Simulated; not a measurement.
# ESR parameters of CrClO

Wanted: g, the zero-field splitting and the hyperfine couplings of CrClO.

Main program and level: unnamed code; DFT, PBE+U, plane-wave PAW, PAW set soft_2, collinear spin, scalar-relativistic.

### 1. Set-up

The structure is orthorhombic, space group Pmmn (No. 59). The conventional cell has a = 3.190 Å, b = 3.867 Å, c = 7.952 Å, α = 90.00°, β = 90.00°, γ = 90.00°. Cr has 4 O at 1.98 to 2.03 Å and 2 Cl at 2.32 Å nearest. Nearest to Cl lie 2 Cr at 2.32 Å. Nearest to O lie 4 Cr at 1.98 to 2.03 Å. Farther neighbours and most contacts between anions are not listed.

The structure is a relaxed one from the Materials Project, so its cell can be off by a few per cent.

The 2 Cr moments of the cell that is run start parallel. In a paramagnet exchange averages the ions' tensors into one line, which the cell's tensor stands for; it tells nothing where the spins pair up instead.

### 2. Ground state and spin-orbit pass

One collinear run gives the spin density, also at the nuclei; a second pass then couples the two spin channels by spin-orbit coupling for several directions of the moment, which gives orbital moments and direction energies. U = 3.5 eV on Cr is meant to offset the tendency of semilocal functionals to spread the spin.

input.yaml reads:

```yaml
crystal:
  lattice:
    - [3.19007562, 0.0, 0.0]
    - [0.0, 3.86656054, 0.0]
    - [0.0, 0.0, 7.95246044]
  atoms:
    - { symbol: Cr, position: [0.5, 0.5, 0.89395968], spin: 3.0 }
    - { symbol: Cr, position: [0.0, 0.0, 0.10604032], spin: 3.0 }
    - { symbol: Cl, position: [0.5, 0.0, 0.31857806] }
    - { symbol: Cl, position: [0.0, 0.5, 0.68142194] }
    - { symbol: O, position: [0.0, 0.5, 0.0521821] }
    - { symbol: O, position: [0.5, 0.0, 0.9478179] }
magnetization:
  spin_polarized: true
kpoints:
  mp_grid: { grid: [6, 5, 3] }
scf:
  lower_state_search: "off"
  occupations: { method: fermi_dirac, width: 0.01 }
hamiltonian:
  xc: pbe
  hubbard: [{ species: Cr, l: d, u_eff: 3.5 }]
output:
  efg:
    contact_densities: true
    quadrupole_moments_barn: { Cr: -0.15, Cl: -0.08112, O: -0.02558 }
  forces: true
  eigenstates:
    nscf_kmesh: { grid: [6, 5, 3] }
    top_band: c53
    magnetocrystalline_anisotropy:
      directions:
# [... lines on directions and stored grids left out ...]
```

On the command line:

```console
dft run input.yaml --threads 2 --pin off --max-ram 5120MiB --backend cpu --events-out ev --progress --plain --runs-dir out
```

Numbers of over 12 decimals in the logs are rounded to 6 here.

Log:

```text
[...]
Engine: dft, aarch64-unknown-linux-gnu
Pseudopotentials: kind: paw
Pseudopotential: Cr, paw, valence charge 14, recommended cutoff 420 eV (normal), Cr.paw
Pseudopotential: Cl, paw, valence charge 7, recommended cutoff 420 eV (normal), Cl.paw
Pseudopotential: O, paw, valence charge 6, recommended cutoff 420 eV (normal), O.paw
Functional definition: PBE
  parameter kappa = 0.804
  parameter beta = 0.066725
  exchange = pbe_x(kappa = kappa, mu = beta*pi^2/3)
  correlation = pbe_c(beta = beta)
Crystal: 6 atoms, lattice volume = 98.091 Å³
Basis set: ecut = 420 eV, 1949 PW (Γ), exchange–correlation on 48×54×108 points (8 copies of the dense FFT grid, shifted against one another)
Bands: 36, of which v1, the nominal top of the filled ones, is band 27 counted from 1 (26 counted from 0)
Symmetry: 8 space group operations
Space group: Pmmn (ITA 59), of the structure as read, at distance tolerance 4.6e-5 Å
Magnetic group: BNS 59.405 (UNI 503), of the structure as read, at distance tolerance 4.6e-5 Å
k-points: 24 of 90
Non-local potential: Cr, projectors of the file, l = 0: 3, l = 1: 2, l = 2: 3, l = 3: 1
Non-local potential: Cl, projectors of the file, l = 0: 2, l = 1: 2, l = 2: 2
Non-local potential: O, projectors of the file, l = 0: 2, l = 1: 2, l = 2: 1
PAW form: soft (Blöchl's): semilocal exchange-correlation on the pseudo side does not see the compensation charge
PAW one-centre angular grid: Cr, 590 points (default); XC on 64 Gauss nodes
PAW one-centre angular grid: Cl, 110 points (default); XC on 64 Gauss nodes
PAW one-centre angular grid: O, 110 points (default); XC on 64 Gauss nodes
Initial density: superposition of atomic densities (chi_scale 0.1, normalization cell, long waves kept (reshape's long-wave potential 0.72 eV rms))
Starting moments: Σ|m| = 6 μB on 2 of 6 sites
Initial wavefunctions: pseudopotential atomic-orbital guess
Functional: x = pbe(κ = 0.804, μ = 0.219515), c = pbe(β = 0.066725)
SCF iter   1: F=—  HF=-10051.333090 eV  |F-HF|=—  |Δ(HF+E_count)|=         —  Δρ=1.04e-1 (↑1.04e-1 ↓3.68e-2)  dr2=4.31e1  dr2_m=2.62e0  M=6.000 μB ∫|m|=8.044 μB  β_m=0.30  ethr=3.10e-3  ⟨swp⟩=6.9  Hψ=7253  notcnv=0
preconditioner: auto → Resta (q_TF=auto, 2.470 Å⁻¹)  ε∞=6.4  [insulator: Δε(μ)=0.084 eV  Ē_g=9.961 eV  σ=0.010 eV  W_gap=0.97  n_scr=22 (ndim 8)  ℏωp=23.1 eV  f_vac=0.118  D(μ)=0.13/eV (n_scr^D=0)  ε∞_Penn≈6.4]
spin=Collinear: Resta preconditioning applied to the charge; magnetization (m = ρ↑ − ρ↓) channel mixes plain (no charge-response kernel on spin).
SCF iter   2: F=—  HF=-10048.671633 eV  |F-HF|=—  |Δ(HF+E_count)|=    2.66e0  Δρ=3.62e-2 (↑2.93e-2 ↓3.62e-2)  dr2=2.57e0  dr2_m=4.40e-1  M=6.000 μB ∫|m|=6.951 μB  β_m=0.30  ethr=3.10e-3  ⟨swp⟩=3.1  Hψ=3937  notcnv=0  defer=79
Mixer restart at iter 2: flushing history
spin-set hold released at iteration 2 (the charge has settled, or the pull on large starting moments outlasts its swing): the magnetisation degrees of freedom join the quasi-Newton model from the next iteration; the mixer history was flushed
SCF iter   3: F=—  HF=-10049.130129 eV  |F-HF|=—  |Δ(HF+E_count)|=   4.58e-1  Δρ=2.33e-2 (↑2.33e-2 ↓2.30e-2)  dr2=1.06e0  dr2_m=2.76e-1  M=6.000 μB ∫|m|=6.949 μB  β_m=0.57  ethr=3.10e-3  ⟨swp⟩=2.0  Hψ=2612  notcnv=0  defer=91
SCF iter   4: F=—  HF=-10049.936337 eV  |F-HF|=—  |Δ(HF+E_count)|=   8.06e-1  Δρ=1.49e-2 (↑1.49e-2 ↓8.22e-3)  dr2=5.06e-1  dr2_m=1.93e-2  M=6.000 μB ∫|m|=6.690 μB  β_m=0.53  ethr=1.95e-3  ⟨swp⟩=2.2  Hψ=2573  notcnv=0  defer=91
SCF iter   5: F=—  HF=-10049.922481 eV  |F-HF|=—  |Δ(HF+E_count)|=   1.39e-2  Δρ=4.41e-3 (↑4.41e-3 ↓3.41e-3)  dr2=1.84e-2  dr2_m=1.00e-2  M=6.000 μB ∫|m|=6.635 μB  β_m=0.76  ethr=9.37e-4  ⟨swp⟩=2.6  Hψ=3382  notcnv=0  defer=95
SCF iter   6: F=—  HF=-10049.934405 eV  |F-HF|=—  |Δ(HF+E_count)|=   1.19e-2  Δρ=1.58e-3 (↑1.58e-3 ↓8.47e-4)  dr2=5.08e-3  dr2_m=9.26e-4  M=6.000 μB ∫|m|=6.550 μB  β_m=0.87  ethr=3.41e-5  ⟨swp⟩=2.2  Hψ=2738  notcnv=0  defer=95
SCF iter   7: F=—  HF=-10049.937402 eV  |F-HF|=—  |Δ(HF+E_count)|=   3.00e-3  Δρ=8.35e-4 (↑5.69e-4 ↓8.35e-4)  dr2=1.25e-3  dr2_m=1.44e-4  M=6.000 μB ∫|m|=6.501 μB  β_m=0.82  ethr=9.41e-6  ⟨swp⟩=2.1  Hψ=2742  notcnv=0  defer=95
SCF iter   8: F=—  HF=-10049.937534 eV  |F-HF|=—  |Δ(HF+E_count)|=   1.32e-4  Δρ=2.25e-4 (↑2.25e-4 ↓1.11e-4)  dr2=7.58e-5  dr2_m=1.12e-5  M=6.000 μB ∫|m|=6.487 μB  β_m=0.86  ethr=2.31e-6  ⟨swp⟩=2.0  Hψ=2870  notcnv=0  defer=95
SCF iter   9: F=—  HF=-10049.937615 eV  |F-HF|=—  |Δ(HF+E_count)|=   8.07e-5  Δρ=6.47e-5 (↑6.47e-5 ↓5.28e-5)  dr2=1.21e-5  dr2_m=1.41e-7  M=6.000 μB ∫|m|=6.483 μB  β_m=0.93  ethr=1.40e-7  ⟨swp⟩=2.0  Hψ=2443  notcnv=0  defer=95
SCF iter  10: F=—  HF=-10049.937625 eV  |F-HF|=—  |Δ(HF+E_count)|=   9.49e-6  Δρ=2.54e-5 (↑2.54e-5 ↓1.06e-5)  dr2=1.51e-6  dr2_m=7.01e-8  M=6.000 μB ∫|m|=6.483 μB  β_m=0.96  ethr=2.24e-8  ⟨swp⟩=2.0  Hψ=2399  notcnv=0  defer=95
SCF iter  11: F=—  HF=-10049.937625 eV  |F-HF|=—  |Δ(HF+E_count)|=   8.33e-7  Δρ=8.75e-6 (↑8.75e-6 ↓2.79e-6)  dr2=1.56e-7  dr2_m=1.27e-8  M=6.000 μB ∫|m|=6.483 μB  β_m=0.98  ethr=2.79e-9  ⟨swp⟩=2.0  Hψ=2221  notcnv=0  defer=95
SCF iter  12: F=-10049.937625 eV  HF=-10049.937625 eV  |F-HF|=3.40e-8  |Δ(HF+E_count)|=   7.21e-8  Δρ=3.54e-6 (↑2.80e-6 ↓3.54e-6)  dr2=3.77e-8  dr2_m=4.12e-10  M=6.000 μB ∫|m|=6.483 μB  ethr=1.85e-10  ⟨swp⟩=16.4  Hψ=11523  notcnv=0
SCF 1 converged in 12 iterations: F = -10049.937625 eV  dr2 = 3.77e-8
  greatest PAW one-centre occupation: 1.000 electrons in one spin orbital (limit 2), on the Cr atom at site 1 (counted from 0), in its partial waves of l = 0
NSCF: frozen V_eff on 24 k-points
Magnetocrystalline anisotropy: 0 of 24 k-points coupled
Magnetocrystalline anisotropy: 24 of 24 k-points coupled
SCF converged after 12 iterations
Magnetization: 6.0000 μB (30.0000 up, 24.0000 down)
Absolute magnetization: 6.4821 μB (∫|ρ↑−ρ↓|, with the PAW one-centre terms)
Spin contamination: 0.0813 ħ² per cell (⟨S²⟩ above its minimum at these occupations)
Per-site moments (μB) at R_I (Å): [(2.489565, 0.816814), (2.489565, 0.816814), (-0.029836, 0.958645), (-0.029836, 0.958645), (-0.052150, 0.816814), (-0.052150, 0.816814)]
Free energy (F): -10049.937625 eV
Harris-Foulkes:  -10049.937625 eV  (|F-HF|=3.40e-8)
Internal energy: -10049.937625 eV  (E = F + TS)
E sigma→0 (E₀):  -10049.937625 eV
Fermi energy:    6.820910 eV
[...]
--- Forces (eV/Å), atoms counted from 1 ---
  atom   1  Cr     0.00000000     0.00000000    -0.14635951
  atom   2  Cr    -0.00000000    -0.00000000     0.14635951
  atom   3  Cl    -0.00000000    -0.00000000     0.29429104
  atom   4  Cl     0.00000000     0.00000000    -0.29429104
  atom   5  O     -0.00000000    -0.00000000     0.09004194
  atom   6  O      0.00000000     0.00000000    -0.09004194
  max |Σ_I F_I| component: 0.00e0 eV/Å
--- PAW observables at the nuclei: V_zz in 10²¹ V/m², potentials from the cell's mean, atoms counted from 1 ---
  atom   1  Cr V_zz =    -1.689552   η = 0.1535   by run symmetry: allowed   C_q = +6.1280 MHz
            electrostatic potential = -2854.067406 V   contact ρ = 76322.034474 e/Å³   contact ρ_s (e/Å³): all electrons -1.711761, valence +3.877413
  atom   2  Cr V_zz =    -1.689552   η = 0.1535   by run symmetry: allowed   C_q = +6.1280 MHz
            electrostatic potential = -2854.067406 V   contact ρ = 76322.034474 e/Å³   contact ρ_s (e/Å³): all electrons -1.711761, valence +3.877413
  atom   3  Cl V_zz =   -12.086143   η = 0.0497   by run symmetry: allowed   C_q = +23.7066 MHz
            electrostatic potential = -1775.923821 V   contact ρ = 24095.674377 e/Å³   contact ρ_s (e/Å³): all electrons +0.010466, valence +0.002076
  atom   4  Cl V_zz =   -12.086143   η = 0.0497   by run symmetry: allowed   C_q = +23.7066 MHz
            electrostatic potential = -1775.923821 V   contact ρ = 24095.674377 e/Å³   contact ρ_s (e/Å³): all electrons +0.010466, valence +0.002076
  atom   5  O  V_zz =    -2.219161   η = 0.5712   by run symmetry: allowed   C_q = +1.3726 MHz
            electrostatic potential = -620.748809 V   contact ρ = 2156.537670 e/Å³   contact ρ_s (e/Å³): all electrons -0.291149, valence -0.372674
  atom   6  O  V_zz =    -2.219161   η = 0.5712   by run symmetry: allowed   C_q = +1.3726 MHz
            electrostatic potential = -620.748809 V   contact ρ = 2156.537670 e/Å³   contact ρ_s (e/Å³): all electrons -0.291149, valence -0.372674
--- Band table (eV; the first three rows and the last of 48) ---
[...]
Occupation matrices written to <dir>
```

Run time: 2.1 min. Hardware: 2 threads of Arm Neoverse N1, shared host; peak memory 0.6 GiB.

The cell carries 6.00 μB, S = 3/2 on each ion. Cr (atom 2) has 4 O + 2 Cl at 1.98 to 2.32 Å round it and 2.49 μB in its sphere.

Energies and orbital moments by direction:

```csv
direction,energy (meV),orbital moment (μB),on atom 1 (μB)
[1 0 0],0.0000,-0.0568,-0.0307
[0 1 0],-0.0949,-0.0549,-0.0297
[0 0 1],-0.1706,-0.0623,-0.0338
[1 1 0],-0.0475,-0.0559,-0.0302
[1 0 1],-0.0853,-0.0596,-0.0322
[0 1 1],-0.1328,-0.0586,-0.0317
[1 1 1],-0.0885,-0.0580,-0.0314
```

With g(n) = 2.0023 + L(n)/S, L and S summed over the cell's ions (S = 3), fitted to a symmetric tensor and averaged over the point group, the principal values are:

```
     g  axis x  axis y  axis z
1.9815    0.00    0.00    1.00
1.9834    1.00    0.00    0.00
1.9840    0.00    1.00    0.00
```

The direction energies per ion, fitted to a tensor and divided by S(S − 1/2), give D = +0.357 cm⁻¹ (+10.7 GHz), E = +0.102 cm⁻¹ (+3.05 GHz).

Contact couplings, A_iso = (4μ₀/3h) μB g_N μN ρ_s(0)/2S, with the ion's S:

```
atom  nucleus  atoms with this value  A_iso (MHz)
   1     ⁵³Cr                      2         21.4
   5      ¹⁷O                      2          8.7
   3     ³⁵Cl                      2          0.2
```

The ion's own value rests on core polarisation and comes out too small in this program at this level.

### 3. Levels and settings side by side

No level is known beforehand to be right for these quantities, so the functional, U, numerical settings and the positions are varied. All functionals run on PAW datasets made for PBE.

Times are on 2 threads of Arm Neoverse N1, shared host.

```csv
run,mesh,time,moment (μB),g₁,g₂,g₃,D (MHz),A_iso ⁵³Cr (MHz),A_iso ¹⁷O (MHz)
PBE+U Cr 3.5 eV,6×5×3,2.1 min,3.00,1.9815,1.9834,1.9840,10700,21.4,8.7
PBE,6×5×3,2.1 min,3.00,1.9831,1.9845,1.9847,12582,20.3,0.2
LDA,6×5×3,49 s,3.00,1.9807,1.9819,1.9821,14057,17.7,3.3
PBE+U Cr 2 eV,6×5×3,2 min,3.00,1.9822,1.9840,1.9844,11601,20.9,5.3
"PBE+U Cr 3.5 eV, relaxed positions",6×5×3,2 min,3.00,1.9812,1.9828,1.9836,9824,21.6,8.5
"PBE+U Cr 3.5 eV, finer mesh",8×6×3,2.4 min,3.00,1.9816,1.9835,1.9840,10888,21.4,8.6
```

### 4. Outcome

```yaml
spin: S = 3/2 on Cr (as for Cr³⁺ d³), 4 O + 2 Cl at 1.98 to 2.32 Å
g: 1.9815, 1.9834, 1.9840
d: +0.357 cm⁻¹ (+10.7 GHz)
e: +0.102 cm⁻¹ (+3.05 GHz)
a_iso_on_cr_atom_1: 21.4 MHz (⁵³Cr)
a_iso_on_o_atom_5: 8.7 MHz (¹⁷O), unsettled: 0.2 to 8.7 over the runs
a_iso_on_cl_atom_3: 0.2 MHz (³⁵Cl), unsettled: 0.2 to 3.0 over the runs
```

As a paramagnet of local spins, CrClO has S = 3/2 on each ion and g = 1.9815, 1.9834, 1.9840, with D = +0.357 cm⁻¹ (+10.7 GHz) (PBE+U Cr 3.5 eV); the run puts the contact coupling on Cr at 21 MHz. The shift is negative: in a shell less than half full the orbital moment opposes the spin. The mean g shift is -0.018 at U = 0 eV, -0.019 at U = 2 eV and -0.019 at U = 3.5 eV. The run with finer mesh moves g by 0.0001. Over the levels the principal g values move by up to 0.0026. Over the levels whose D holds up it spans +0.357 cm⁻¹ (+10.7 GHz) to +0.469 cm⁻¹ (+14.1 GHz). Relaxing the positions moves the mean g by -0.0005 and D from 10700 to 9824 MHz. Orbital moments are counted in the atomic spheres alone. The contact coupling of a d ion comes from core polarisation, which the runs underestimate, at times by more than half, by the functional and perhaps by the program's treatment of the core; the orbital part of the hyperfine coupling isn't included. The parallel pattern is a device, not a claim about the crystal's order. In it the couplings also hold the fields sent by neighbouring ions, which cancel in part in other patterns, so they aren't those of a dilute ion. In a concentrated magnet the direction energies also hold anisotropic exchange, and the dipolar anisotropy, which can be as large as this, is left out, so the crystal's easy axis can differ.

[Logs are printed without paths, hosts, clocks, repeated set-up lines and the standing remarks that a program may print on its own settings, such as how far it seeks lower states.]

[Hosts, paths, dates, database ids (printed as entryN), source tags and the programs' standing remarks are cut or masked in the printed files.]

[A later check with an all-electron program, on Mn²⁺ in one crystal, gave about the same coupling, so for Mn the shortfall against experiment is probably not the program's treatment of the core; other ions were not checked so.]
